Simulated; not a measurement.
# V_Mg-F_O (0) in a 54-atom cell of MgO (Fm-3m), part 2 of 2

Aim: the structure, spin and electronic states of V_Mg-F_O in MgO (Fm-3m) with charge 0. The model is a cell of 54 host atoms with 1 site emptied and F put on another atom's site.

Plane-wave PAW DFT, r2SCAN; relaxation and single points of a defect supercell.

So far: Set-up; Relaxing the atoms, r2SCAN.

**3. Single point**

Level of this step: plane-wave PAW DFT, r2SCAN; single point of a neutral defect supercell on the structure relaxed with r2SCAN; PAW set soft_1.

Defect states can disperse in a cell of this size, so the energy is taken again at a 2×2×2 shifted mesh, on the relaxed structure. This run also reports how far each state near the gap is spread, and the spin density at the nuclei.

The sampling is now a 2×2×2 shifted mesh.

Contents of q0_M1.point/input.yaml:

```yaml
crystal:
  checkpoint: "../q0_M1.relax.run"
  host: checkpoint
basis:
  ecutwfc: 500
  xc_grid: 2
hamiltonian:
  xc: r2scan
  pseudopotentials: { kind: paw, paw: { folder: soft_1 } }
kpoints:
  mp_grid: { grid: [2, 2, 2], shift: [0.5, 0.5, 0.5] }
magnetization:
  spin_polarized: true
  initial_magnetization: 1
  spin_locking: { lock_magnetization: hard }
scf:
  occupations: { method: fermi_dirac, width: 0.01 }
  max_iter: 100
output:
  forces: true
  eigenvalues: true
  charged_corrections:
    epsilon: 3.24
    static_epsilon: 10.37
    defect_position: [0.583333, 0.583333, 0.416667]
  eigenstates: { localisation: true }
  populations: true
  efg: {}
checkpoint:
  read: "../q0_M1.relax.run"
  write: "../q0_M1.point.run"
  compress: false
  write_wavefunctions: false
  write_every: 100000
```

The run is started by

```
> dft run input.yaml --threads 8 --pin off --max-ram 15073MiB --backend cpu --events-out ev --progress --plain --runs-dir out
```

Numbers of over 12 decimals in the logs are rounded to 6 here.

Log:

```text
[...]
crystal.checkpoint: the structure is that of <dir>, a `relax` run, at its step 8: its result, under r2scan at a charge of 0 e; 53 atoms read, 0 with a starting moment; crystal.structure_sha256 for this input is
[...]
Crystal: 53 atoms, lattice volume = 502.776 Å³
Basis set: ecut = 500 eV, 12675 PW (Γ), exchange–correlation on 144×144×144 points (8 copies of the dense FFT grid, shifted against one another)
Bands: 265, of which v1, the nominal top of the filled ones, is band 212 counted from 1 (211 counted from 0)
Symmetry: 1 space group operations
[...]
k-points: 4 of 8 (time reversal used)
[...]
Stability of the state it starts from, as read at its close in the collinear treatment: not read, because the mixer in use, unlike msr1, does not test its closes by its own steps (another_mixer); its run was given moments
Starting moments: Σ|m| = 1 μB on 53 of 53 sites; this step starts from the density that it was given
[...]
SCF iter  18: F=-65763.436681 eV  HF=-65763.436681 eV  |F-HF|=2.91e-11  |Δ(HF+E_count)|=   5.01e-9  Δρ=3.94e-7 (↑3.25e-7 ↓3.94e-7)  dr2=2.54e-9  dr2_τ=3.19e-11  dr2_m=8.38e-11  M=1.000 μB ∫|m|=1.137 μB  ethr=3.46e-12  ⟨swp⟩=2.9  Hψ=4024  notcnv=0
SCF 1 converged in 18 iterations: F = -65763.436681 eV  dr2 = 2.54e-9
[...]
this state was not tested for a lower state beside it, because the mixer in use, unlike msr1, does not test its closes by its own steps (another_mixer; see scf.mixing.algorithm and scf.lower_state_search)
SCF converged after 18 iterations
Magnetization: 1.0000 μB (212.0000 up, 211.0000 down)
Absolute magnetization: 1.1359 μB (∫|ρ↑−ρ↓|, with the PAW one-centre terms)
[...]
Per-site moments (μB) at R_I (Å): [(0.000925528, 0.838821), (0.032160, 0.864568), (-0.000278723, 0.864568), [... 50 left out ...]
Free energy (F): -65763.436681 eV
[...]
Internal energy: -65763.431443 eV  (E = F + TS)
E sigma→0 (E₀):  -65763.434062 eV
Entropy (-TS):   -0.005237 eV (-0.099 meV/atom)
Fermi energy:    7.421201 (↑ 10.312227, ↓ 7.421201) eV
[...]
--- Forces (eV/Å), atoms counted from 1 ---
  atom   1  Mg     0.01001778    -0.11680266    -0.03115695
  atom   2  O     -0.03827089     0.02082459    -0.00843396
  [... 18 atoms left out ...]
  atom  21  Mg     0.02729511    -0.01755857     0.03360251
  [... 6 atoms left out ...]
  atom  28  F      0.00041808    -0.00820461     0.03962768
  [... 3 atoms left out ...]
  atom  32  O      0.04694444     0.08435170    -0.05469314
  atom  33  Mg    -0.00683256     0.03710389    -0.06117442
  atom  34  O     -0.12750672    -0.08320098    -0.01646254
  atom  35  Mg     0.01943082     0.02098235    -0.04586551
  [... 8 atoms left out ...]
  atom  44  O      0.10166722    -0.03031678     0.03068717
  atom  45  Mg    -0.02310470     0.00391419    -0.05056425
  atom  46  O     -0.02102584    -0.07406525    -0.00043527
  atom  47  Mg     0.00381810     0.07273017    -0.01637539
  [... 6 atoms left out ...]
  max |Σ_I F_I| component: 1.94e-2 eV/Å
--- PAW observables at the nuclei: V_zz in 10²¹ V/m², potentials from the cell's mean, atoms counted from 1 ---
  [... 40 lines on atoms farther from the defect left out ...]
  atom  21  Mg V_zz =    -0.340840   η = 0.3551   by run symmetry: allowed
            electrostatic potential = -1105.292086 V   contact ρ = 7811.465902 e/Å³   contact ρ_s (e/Å³): all electrons -0.030934, valence -0.030179
  [... 12 lines on atoms farther from the defect left out ...]
  atom  28  F  V_zz =    -3.062364   η = 0.0155   by run symmetry: allowed
[...]
atom  32  O  V_zz =    -0.765176   η = 0.6096   by run symmetry: allowed
[...]
atom  33  Mg V_zz =    +1.452389   η = 0.3851   by run symmetry: allowed
[...]
atom  34  O  V_zz =    +1.149991   η = 0.5026   by run symmetry: allowed
[...]
atom  35  Mg V_zz =    +1.477559   η = 0.2959   by run symmetry: allowed
[...]
atom  44  O  V_zz =    -0.849434   η = 0.9133   by run symmetry: allowed
[...]
atom  45  Mg V_zz =    +1.476778   η = 0.3640   by run symmetry: allowed
[...]
atom  46  O  V_zz =    +2.193200   η = 0.2968   by run symmetry: allowed
[...]
atom  47  Mg V_zz =    +1.489033   η = 0.2036   by run symmetry: allowed
[...]
--- Band table (eV; the first three rows and the last of 8) ---
[...]
[... further k-points left out ...]
--- Löwdin populations: 53 sites ---
  site symbol       q [e]    m [muB]
     0     Mg      8.4318    -0.0043
     1      O      7.4035     0.0350
  [... 18 atoms left out ...]
    20     Mg      8.4315    -0.0020
  [... 6 atoms left out ...]
    27      F      7.7679     0.0001
  [... 3 atoms left out ...]
    31      O      7.3790     0.0935
    32     Mg      8.4219    -0.0010
    33      O      7.3671     0.1123
    34     Mg      8.4216    -0.0013
  [... 8 atoms left out ...]
    43      O      7.3719     0.1043
    44     Mg      8.4216    -0.0011
    45      O      7.3464     0.1442
    46     Mg      8.4212    -0.0016
  [... 6 atoms left out ...]
  spilling = 0.008361 (of n_electrons = 423.000000)
```

Wall time 1.8 min (8 threads of Arm Neoverse V1, shared host); peak memory 6.1 GiB; 14 min of CPU time.

Under r2SCAN at a 2×2×2 shifted mesh the largest force component on this structure is 0.15 eV/Å, so it isn't at rest in these settings.

From eigenstates.tsv, first k-point; energies on the run's zero. The participation number counts the atoms that a state is spread over, of 53; bands count from 0.

```tsv
spin	band	energy (eV)	occupation	participation	largest share on	share
down	205	6.924	1.00	21.9	O36	0.09
down	206	6.976	1.00	19.0	O48	0.10
down	207	7.008	1.00	22.0	O34	0.08
down	208	7.153	1.00	13.5	O50	0.16
down	209	7.379	0.99	11.6	O44	0.15
down	210	7.423	0.45	11.0	O34	0.18
down	211	7.478	0.00	7.1	O50	0.32
down	212	13.402	0.00	50.6	F28	0.04
down	213	15.305	0.00	45.3	F28	0.06
down	214	15.845	0.00	37.9	F28	0.09
down	215	16.138	0.00	46.8	O30	0.04
up	206	6.890	1.00	20.7	O44	0.12
up	207	6.904	1.00	18.9	O36	0.10
up	208	6.933	1.00	24.3	O32	0.08
up	209	7.100	1.00	10.7	O32	0.15
up	210	7.207	1.00	27.4	O36	0.06
up	211	7.242	1.00	24.2	O32	0.07
up	212	13.382	0.00	50.7	F28	0.04
up	213	15.286	0.00	45.2	F28	0.06
up	214	15.826	0.00	38.2	F28	0.09
up	215	16.118	0.00	47.5	O30	0.04
up	216	16.150	0.00	47.0	O40	0.03
```

Valence electrons by atom (Löwdin), nearest atoms first, with the excess over far atoms of the same element, which can also hold differences between inequivalent host sites (the log counts sites from 0):

```tsv
atom	distance from the centre (Å)	electrons	excess
F28	1.15	7.768	-
Mg33	2.39	8.422	-0.015
Mg35	2.39	8.422	-0.015
Mg47	2.39	8.421	-0.015
Mg45	2.39	8.422	-0.015
O32	2.45	7.379	-0.032
O34	2.46	7.367	-0.044
O46	2.46	7.346	-0.065
```

The largest moments in the atoms' spheres: O50 0.21, O46 0.13, O34 0.10, O44 0.09, O32 0.08, O42 0.06 μB.

Contact couplings A = (2/3) μ0 ge μB gN μN ρs / (2S h), for each element's most abundant magnetic isotope:

```tsv
atom	isotope	distance from the centre (Å)	contact spin density (e/Å³)	A (MHz)
O50	17O	3.26	0.225	-20.2
O46	17O	2.46	0.133	-11.9
O34	17O	2.46	0.0991	-8.9
O44	17O	2.46	0.0907	-8.1
O32	17O	2.45	0.0825	-7.4
F28	19F	1.15	-0.00864	-5.4
O42	17O	4.36	0.0533	-4.8
O18	17O	4.35	0.0354	-3.2
Mg1	25Mg	5.29	-0.0686	2.8
O2	17O	4.82	0.0263	-2.4
```

From the caveats of place-levels on the r2SCAN run of this state at a 2×2×2 shifted mesh, each cut to its opening words:

- charge 0 (1 μB): its alignment with the host at atomic sites is doubtful: the cell is too small to show whether the defect's potential has decayed: take a larger one
- charge 0 (1 μB): the far atoms show a dipole or second moment of the defect's charge, for which the correction takes or leaves out 1.157 eV: further moments aren't read, and [...]
- charge 0 (1 μB): flagged: stability check not made

**4. Results**

```
charge                                                                 : 0
total moment                                                           : 1.00 μB, locked in the input
energy gained in the first finished relaxation of this state as set up : 1.60 eV, from the randomly displaced start
largest displacement from the ideal sites                              : 0.13 Å
atoms nearest to the centre                                            : F 1.15, Mg 2.39, Mg 2.39, Mg 2.39, Mg 2.39, O 2.45, O 2.46, O 2.46, O 2.46 Å
states at the filling edge                                             : filled in part
largest moment in an atom's sphere                                     : 0.21 μB on O50
```

**Reading.** At charge 0 the cell relaxes by 1.60 eV from its start (a figure that depends in part on that start) in its first finished relaxation; after the last one (r2SCAN) atoms stand up to 0.13 Å from the ideal sites. place-levels (r2SCAN) holds charge 0 at 1 μB, and puts (+1/0) at 0.00 eV (with band filling) and (0/−1) at 0.38 eV above the valence top, with a gap of 5.68 eV. The energy fell by 1.603 eV from the randomly displaced start; against the sites as typed, O34 ends farthest off, by 0.13 Å, once the mean shift is taken out. Under r2SCAN at a 2×2×2 shifted mesh, some levels at the filling edge are filled in part, under a smearing of 0.01 eV. What this leaves open: the images are only 8.9 Å apart; r2SCAN makes the gap too small and tends to spread out bound carriers; force components of up to 0.15 eV/Å remain in a run at the final settings.

[Logs are printed without paths, hosts, clocks, repeated set-up lines and the standing remarks that a program may print on its own settings, such as how far it seeks lower states.]

[Hosts, paths, dates, database ids (printed as entryN), source tags and the programs' standing remarks are cut or masked in the printed files.]

[A defect's name tells the site on which it was built; relaxed atoms can leave that site.]

[For some hosts the program warned that the k-mesh of the response run may be too coarse for force constants and the static dielectric constant; such warnings are not shown here.]
